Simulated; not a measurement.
# Starting-point dependence of the GW gap of Ga2S3 (Cc), part 2 of 2

One-shot GW is not self-consistent; how far does the start matter for Ga2S3 (Cc)?

G0W0 on several functionals, plane waves, PAW. Known limits of the many-body steps: not at the basis limit; no spin-orbit coupling; coarse k mesh.

So far. Step 2 (G0W0 on LDA): The gap on the mesh goes from 1.66 eV to 3.04 eV, a correction of +1.38 eV. Between the two edge states, bare exchange in place of the xc potential would open the gap by 7.47 eV, and correlation takes back 6.09 eV.

In doubt: masses and optical values from hybrid runs of this build are listed as unsure (steps 3, 4), which bears on the screening that GW takes from such a start.

## (3) G0W0 on HSE06

The same correction from a different start measures what one shot leaves open.

This step: G0W0 on HSE06, plane waves, PAW; PAW set soft_1.

Contents of input.yaml:

```yaml
crystal:
  lattice:
    - [5.5535, -3.1975, 0.0]
    - [5.5535, 3.1975, 0.0]
    - [-3.6339226554, 0.0, 6.0074160114]
  atoms:
    - { symbol: Ga, position: [0.63979, 0.44447, 0.12512] }
    - { symbol: Ga, position: [0.44447, 0.63979, 0.62512] }
    - { symbol: Ga, position: [0.2682, 0.13232, 0.11559] }
    - { symbol: Ga, position: [0.13232, 0.2682, 0.61559] }
    - { symbol: S, position: [0.9089, 0.0811, 0.9838] }
    - { symbol: S, position: [0.0811, 0.9089, 0.4838] }
    - { symbol: S, position: [0.4303, 0.2453, 0.4999] }
    - { symbol: S, position: [0.2453, 0.4303, 0.9999] }
    - { symbol: S, position: [0.5901, 0.7581, 0.0084] }
    - { symbol: S, position: [0.7581, 0.5901, 0.5084] }
kpoints:
  mp_grid: { grid: [4, 4, 2] }
hamiltonian:
  xc: hse06
  pseudopotentials: { kind: paw, paw: { folder: soft_1 } }
scf:
  occupations: { method: fixed }
gw:
  n_empty_bands: 499
  ecut_chi: 102
  qp_bands: [v3, c3]
  qp_kpoints: band_edges
  screening: { model: contour_deformation }
```

The run is started by

```console
> dft run input.yaml --threads 3 --pin off --max-ram 92160MiB --backend cuda --events-out ev --progress --plain --runs-dir out --devices 1 --max-vram 13GiB
```

Numbers of over 12 decimals in the logs are rounded to 6 here.

The program printed:

```text
GPUs: using 1 of 1 available (devices: 1).
[...]
davidson cushion auto → on  (no smearing: the cushion is to keep the highest requested band from converging to the state above it; pin scf.eigensolver.cushion to override)
[...]
GPU FFT provider: cuFFT
GPU libraries: cuBLAS 13.8.2, cuFFT 12.4.0, cuSOLVER 12.3.4
Crystal: 10 atoms, lattice volume = 213.351 Å³
Basis set: ecut = 420 eV, 4167 PW (Γ)
Bands: 54, of which v1, the nominal top of the filled ones, is band 44 counted from 1 (43 counted from 0)
Symmetry: 2 space group operations
[...]
k-points: 14 of 32 (time reversal used)
[...]
GPU buffer pool allocated for 97200 grid points (all kernels)
[...]
SCF iter   1: F=—  HF=-20551.836318 eV  |F-HF|=—  |Δ(HF+E_count)|=         —  Δρ=5.17e-2  dr2=3.52e0  ethr=1.00e-1  ⟨swp⟩=5.3  Hψ=2399  notcnv=0
[...]
SCF iter   6: F=-20551.023260 eV  HF=-20551.023281 eV  |F-HF|=2.04e-5  |Δ(HF+E_count)|=   2.37e-4  Δρ=2.19e-4  dr2=8.63e-5  ethr=7.03e-7  ⟨swp⟩=4.0  Hψ=2654  notcnv=0
SCF 1 stopped early in 6 iterations: F = -20551.023260 eV  dr2 = 8.63e-5
[...]
GPU FFT provider: cuFFT
GPU libraries: cuBLAS 13.8.2, cuFFT 12.4.0, cuSOLVER 12.3.4
[...]
GPU buffer pool allocated for 97200 grid points (all kernels)
[...]
Free energy (F): -20556.732801 eV
Frozen-core exchange: fock
[...]
Internal energy: -20556.732801 eV  (E = F + TS)
E sigma→0 (E₀):  -20556.732801 eV
Fermi energy:    5.088083 eV
[...]
--- Band table (eV; the first three rows and the last of 14) ---
  k-point 0: bands = [... 40 lower, 3.9912, 4.4336, 4.5498, 5.0881, 8.1031, 8.5954, 9.3752, 9.6587, ... 1 higher]
  k-point 1: bands = [... 40 lower, 3.9193, 3.9193, 4.4469, 4.4469, 9.2391, 9.2391, 9.8170, 9.8170, ... 1 higher]
  k-point 2: bands = [... 40 lower, 3.5398, 3.9284, 4.2724, 5.0206, 8.7749, 8.9438, 9.2919, 9.7255, ... 1 higher]
  k-point 13: bands = [... 40 lower, 3.5671, 3.5671, 4.4583, 4.4583, 8.7493, 8.7493, 9.6353, 9.6353, ... 1 higher]
  guard bands above this table: 5 of the run's 54 bands. The solve was not asked for them (output.publish_guard_bands: true or output.eigenvalues: true publishes all)
[...]
0    42      4.4336   -19.0857     1.8725   -16.9236  0.7911     4.1433     4.1440  root
     0    43      4.5498   -18.9827     1.9661   -16.7213  0.7889     4.2536     4.2545  root
     0    44      5.0881   -18.7096     2.0837   -16.3092  0.7846     4.7704     4.7714  root
     0    45      8.1031    -9.8371    -3.7204   -13.8967  0.8169     8.4431     8.4423  root
     0    46      8.5954    -9.2392    -3.6895   -13.3148  0.8169     8.9826     8.9814  root
     0    47      9.3752    -8.9568    -3.9012   -13.2429  0.8126     9.7615     9.7601  root
     1    42      3.9193   -18.9695     2.0327   -16.6381  0.7893     3.6197     3.6206  root
     1    43      4.4469   -18.5534     2.1259   -16.1020  0.7836     4.1202     4.1214  root
[...]
13    44      4.4583   -18.3577     2.1830   -15.8401  0.7818     4.1223     4.1236  root
    13    45      8.7493    -8.7665    -3.7216   -12.8283  0.8178     9.0905     9.0896  root
    13    46      8.7493    -8.7665    -3.7216   -12.8283  0.8178     9.0905     9.0896  root
    13    47      9.6353    -9.0733    -3.9376   -13.4051  0.8102    10.0310    10.0295  root
```

Run time: 2.4 min. Hardware: 1 × NVIDIA H100 80GB HBM3 (shared by 6 runs) with 3 threads of AMD EPYC 7R13 (Zen 3), shared host; peak memory 2.6 GiB.

Numbers from this step:

```yaml
bands_summed: 543
rpa_eps_infinity_on_this_mesh_eigenvalues: 4.501, 4.577, 4.754
plane_waves_in_the_screening_matrix: 495
q_points_in_the_mesh: 32
g0w0_gap_on_the_mesh: 3.671 eV
k_of_the_valence_top: 0, 0, 0
k_of_the_conduction_bottom: 0, 0, 0
starting_gap_on_the_mesh: 3.015 eV
z_at_the_valence_top: 0.7846
z_at_the_conduction_bottom: 0.8169
least_direct_g0w0_gap_on_the_computed_points: 3.671 eV
```

Against the run with 4×4×2 mesh, 499 empty bands, screening to 102 eV, PAW set soft_1 files on LDA, the gap moves by +0.63 eV, while the start moved by +1.35 eV.

## (4) G0W0 on PBE0

This step: G0W0 on PBE0, plane waves, PAW; PAW set soft_1.

input.yaml, as its differences from that of step 3:

```diff
@@ -19,3 +19,3 @@
 hamiltonian:
-  xc: hse06
+  xc: pbe0
   pseudopotentials: { kind: paw, paw: { folder: soft_1 } }
```

The program printed:

```text
GPUs: using 1 of 1 available (devices: 1).
[...]
GPU FFT provider: cuFFT
GPU libraries: cuBLAS 13.8.2, cuFFT 12.4.0, cuSOLVER 12.3.4
Crystal: 10 atoms, lattice volume = 213.351 Å³
Basis set: ecut = 420 eV, 4167 PW (Γ)
Bands: 54, of which v1, the nominal top of the filled ones, is band 44 counted from 1 (43 counted from 0)
Symmetry: 2 space group operations
[...]
k-points: 14 of 32 (time reversal used)
[...]
1    42      3.5420   -18.9817     1.9285   -17.0215  0.8023     3.5103     3.5103  root
     1    43      4.0656   -18.5746     2.0100   -16.5036  0.7978     4.0045     4.0046  root
[...]
13    44      4.0732   -18.3746     2.0652   -16.2396  0.7962     4.0034     4.0034  root
    13    45      9.0854    -8.7381    -3.6291   -12.4664  0.8290     9.1846     9.1845  root
    13    46      9.0854    -8.7381    -3.6291   -12.4664  0.8290     9.1846     9.1845  root
    13    47      9.9844    -9.0344    -3.8325   -13.0168  0.8221    10.1344    10.1342  root
[key lines of the parts left out:]
Free energy (F): -20558.061794 eV
Fermi energy:    4.707447 eV
```

Elapsed: 2.2 min, on 1 × NVIDIA H100 80GB HBM3 (shared by 6 runs) with 3 threads; peak memory 2.6 GiB; 2.8 min of CPU time.

This step gave:

* bands summed: 543
* RPA ε∞ on this mesh (eigenvalues): 4.182, 4.246, 4.371
* plane waves in the screening matrix: 495
* G0W0 gap on the mesh: 3.876 eV
* k of the valence top: 0, 0, 0
* k of the conduction bottom: 0, 0, 0
* starting gap on the mesh: 3.709 eV
* least direct G0W0 gap on the computed points: 3.876 eV

Against the run with 4×4×2 mesh, 499 empty bands, screening to 102 eV, PAW set soft_1 files on HSE06, the gap moves by +0.21 eV, while the start moved by +0.69 eV.

## (5) Side by side

All on the 4×4×2 mesh with 499 empty bands and screening to 102 eV. Times are wall times on 1 × NVIDIA H100 80GB HBM3 (shared by 6 runs) with 3 threads of AMD EPYC 7R13 (Zen 3), shared host, good to a factor of about two.

```csv
start,starting gap (eV),shift (eV),G0W0 gap (eV),RPA ε∞ (harmonic mean),"Z (valence, conduction)",time
LDA,1.66,+1.38,3.04,6.27,"0.75, 0.79",43 s
HSE06,3.02,+0.66,3.67,4.61,"0.78, 0.82",2.4 min
PBE0,3.71,+0.17,3.88,4.26,"0.80, 0.83",2.2 min
```

The parts of the quasiparticle energy at the two band edges (eV; QP = start + Σx + Σc − Vxc):

```csv
run,edge,start,Σx,Σc,Vxc,Z,QP
LDA,valence top,5.51,-18.62,2.25,-15.80,0.75,4.94
LDA,conduction bottom,7.17,-10.41,-3.84,-15.06,0.79,7.98
HSE06,valence top,5.09,-18.71,2.08,-16.31,0.78,4.77
HSE06,conduction bottom,8.10,-9.84,-3.72,-13.90,0.82,8.44
PBE0,valence top,4.71,-18.73,1.97,-16.70,0.80,4.66
PBE0,conduction bottom,8.42,-9.82,-3.64,-13.57,0.83,8.53
```

For a hybrid start, Vxc holds its share of exact exchange.

## (6) Outcome

```json
{
  "G0W0@LDA": "3.04 eV (start 1.66 eV)",
  "G0W0@HSE06": "3.67 eV (start 3.02 eV)",
  "G0W0@PBE0": "3.88 eV (start 3.71 eV)",
  "known limits": "not at the basis limit; no spin-orbit coupling; coarse k mesh"
}
```

The starting gaps span 2.04 eV and the G0W0 gaps 0.84 eV. Between LDA and PBE0, 0.84 eV of the 2.04 eV survives, 41 %. PBE0 screens less than LDA (ε∞ 4.26 against 6.27). Of the 0.84 eV by which its G0W0 gap is higher, the correlation part gives +0.48 eV, and exchange with the one-particle terms, which follow the orbitals, +0.35 eV. The smallest correction, +0.17 eV, is on PBE0, the start nearest to reproducing itself. Bands and cutoff are finite, so the gap is not at the basis limit. The miss can reach some tenths of an eV and take either sign; the mesh is an error of its own. The 4×4×2 mesh is coarse for this cell (its supercell is 14 Å along the shortest edge). The RPA ε∞ on it, from the LDA start, is 6.01, 6.16 and 6.67; such meshes misread the long-range screening, most where the gap is narrow. The program warns that the mesh is coarse for exact exchange, which bears on the hybrid start's gap. The many-body steps are scalar-relativistic: spin-orbit coupling is not in them.

[Paths, hosts, dates, memory and timing lines, banners, echoed tables and standing remarks are left out of the program output.]

[Logs are printed without paths, hosts, clocks, repeated set-up lines and the standing remarks that a program may print on its own settings, such as how far it seeks lower states.]

[Runs of the session that timed out or met a known fault of the program may be left out.]

[Cells called generated may have been cut or substituted from an entry of the Crystallography Open Database or the Materials Project.]

[Hosts, paths, dates, database ids (printed as entryN), source tags and the programs' standing remarks are cut or masked in the printed files.]
